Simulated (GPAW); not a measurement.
# Cu K edge and coordination

How does the coordination of the absorber show at the Cu K edge?

Each spectrum comes from a core-hole supercell calculation (GPAW, LDA, excited-electron core hole (neutral cell), supercells with 6.4 to 6.8 Å between holes, Gaussian full width 1.55 eV up to 4 eV, rising linearly to 3.5 eV at 25 eV). Logs are left out.

**1. The absorbers**

| crystal | absorber's surroundings | own zero (eV) | rising edge (eV) | first and strongest maxima up to 29 eV above its own zero, eV (height) |
| --- | --- | --- | --- | --- |
| Cu2S (C2/c) | 2 S at 2.25 Å and 1 S at 2.36 Å (distorted trigonal planar, site symmetry 2) | 8962.2 | 8964.4 | 7.0 eV (1.35), 10.0 eV (1.22), 19.6 eV (1.13) and 26.8 eV (1.16) |
| Cu2GeS3 (Imm2) | 2 S at 2.27 Å, 1 S at 2.28 Å and 1 S at 2.30 Å (tetrahedral, site symmetry m) | 8961.8 | 8964.8 | 5.0 eV (1.50), 9.0 eV (1.04), 13.6 eV (1.13) and 18.4 eV (1.20) |

The rising edge is the photon energy at which the scaled intensity last rises through 0.6 before the main maximum (total-energy differences, less 29.8 eV, the free-atom term for the hole's spin); it carries a common error. In the free atom LDA prices this hole about 18 eV below PBE, which is itself good to a few eV.

**2. The spectra**

Energy from 8961.8 eV, the lowest zero; each curve has a mean of 1 over its first 20 eV:

```tsv
E (eV)	Cu2S	Cu2GeS3
-2.00	0.00	0.00
-1.25	0.01	0.00
-0.50	0.06	0.03
0.25	0.26	0.11
1.00	0.44	0.24
1.75	0.51	0.39
2.50	0.60	0.52
3.25	0.71	0.75
4.00	0.73	1.17
4.75	0.76	1.48
5.50	0.92	1.44
6.25	1.12	1.19
7.00	1.32	0.96
7.75	1.31	0.92
8.50	1.14	1.01
9.25	1.12	1.04
10.00	1.20	1.00
10.75	1.21	0.99
11.50	1.13	1.03
12.25	1.07	1.09
13.00	1.06	1.12
13.75	1.06	1.13
14.50	1.07	1.12
15.25	1.10	1.10
16.00	1.11	1.11
16.75	1.09	1.15
17.50	1.05	1.18
18.25	1.05	1.20
19.00	1.09	1.19
19.75	1.12	1.15
20.50	1.12	1.10
21.25	1.08	1.04
22.00	1.04	1.00
22.75	1.00	0.97
23.50	0.98	0.97
24.25	0.99	0.97
25.00	1.04	0.97
25.75	1.10	0.97
26.50	1.15	0.99
27.25	1.16	1.02
28.00	1.13	1.07
28.75	1.08	1.13
29.50	1.02	1.19
```

**3. Reading**

After the best relative shift (up to 4 eV allowed) the shapes differ by 17 % r.m.s. (of the curve's own r.m.s. level). Between 0 and 29 eV on the axis shown, they part most near 4.8 eV, where Cu2GeS3 (Imm2) is higher by 0.7. The rising edges span 0.4 eV, lowest for Cu2S (C2/c). A K edge sees empty p states on the absorber.

The script folds with a Gaussian, whereas the core hole's own line is a Lorentzian, so the onset is too steep and the first peak too high. Lifetime broadening is put in by hand, and intensities beyond about 20 eV depend on it. Meshes are coarse enough for small ripples in Cu2S (C2/c). Some cells keep the holes under 6.5 Å apart, so shapes are probably not fully converged. Cu2S (C2/c) has several inequivalent sites of the absorber; only the listed one is shown, while a measurement adds them all. The structures are entries of the Materials Project (computed), used as given.

Wall times in the study that this comes from, which may hold more runs than are used here (GPAW, LDA), on shared hosts:

| run | formula | atoms | k-mesh | cutoff | spectrum's k-mesh | empty bands | core hole | hardware | wall time |
| --- | --- | --- | --- | --- | --- | --- | --- | --- | --- |
| SCF | Cu2GeS3 | 6 | 8×8×8 | 500 eV | – | – | – | 4 MPI ranks of Arm Neoverse V2 | 2.1 min |
| SCF | Cu2GeS3 | 12 | 5×5×4 | 500 eV | – | – | – | 4 MPI ranks of Arm Neoverse V2 | 1.8 min |
| core-level spectrum | Cu2GeS3 | 12 | 5×5×4 | 500 eV | 6×6×5 | 133 | XCH | 4 MPI ranks of Arm Neoverse V2 | 11 min |
| SCF | Cu2S | 6 | 7×7×4 | 430 eV | – | – | – | 4 MPI ranks of Intel Xeon 6975P-C (Granite Rapids) | 23 s |
| SCF | Cu2S | 18 | 3×3×3 | 430 eV | – | – | – | 4 MPI ranks of Intel Xeon 6975P-C (Granite Rapids) | 52 s |
| core-level spectrum | Cu2S | 18 | 3×3×3 | 430 eV | 3×3×3 | 176 | XCH | 4 MPI ranks of Intel Xeon 6975P-C (Granite Rapids) | 2.1 min |

[Logs are printed without paths, hosts, clocks, repeated set-up lines and the standing remarks that a program may print on its own settings, such as how far it seeks lower states.]

[Hosts, paths, dates, database ids (printed as entryN), source tags and the programs' standing remarks are cut or masked in the printed files.]
